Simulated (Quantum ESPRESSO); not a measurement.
Records of electronic-structure calculations.

## Collinear magnetic orders of CuS2 (Villamaninite) with Quantum ESPRESSO

It takes space group Pa-3 (No. 205, cubic). The conventional cell has a = 5.789 Å, b = 5.789 Å, c = 5.789 Å, α = 90.00°, β = 90.00°, γ = 90.00°. Nearest to Cu lie 6 S at 2.45 Å. S has 1 S at 2.03 Å and 3 Cu at 2.45 Å nearest. Farther neighbours and most contacts between anions are not listed.

- method: PBEsol; plane waves with GBRV 1.5 PBEsol potentials, no spin-orbit coupling, projections on orthogonalised atomic orbitals (and 2 further levels or steps)
- program: Quantum ESPRESSO 7.5
- settings of one run: GBRV 1.5 PBEsol, potential files S: s_pbesol_v1.4.uspp.F.UPF, Cu: cu_pbesol_v1.2.uspp.F.UPF, cutoff 544.23 eV, 4×4×4 k-mesh, 83 bands, fermi-dirac occupations, smearing width 0.05 eV, collinear spin, SCF threshold 2.40e-8, starting moments 1 1 -1 -1 0 0 0 0 0 0 0 0 μB
- cost: 5 runs, 19 min in all on 4 MPI ranks of Arm Neoverse V1, shared host (the runs of this entry)
- notes: No Hubbard term acts here. In such compounds local and semilocal functionals without one often delocalise the d electrons, and can shrink or lose moments and miss the size, sign and order of the couplings.
- lowest state found: non-magnetic (from ferro ++++, antiferro ++-- and ferri +++-)
- largest site moment: 0 μB

The lowest state carries no moment, and no start kept one. Only these 3 starts were compared; other wavevectors, canted and longer-period orders were not.

[Hosts, paths, dates, database ids (printed as entryN), source tags and the programs' standing remarks are cut or masked in the printed files.]

[Where a cell is said to come from a database of computed structures, the database is the Materials Project.]
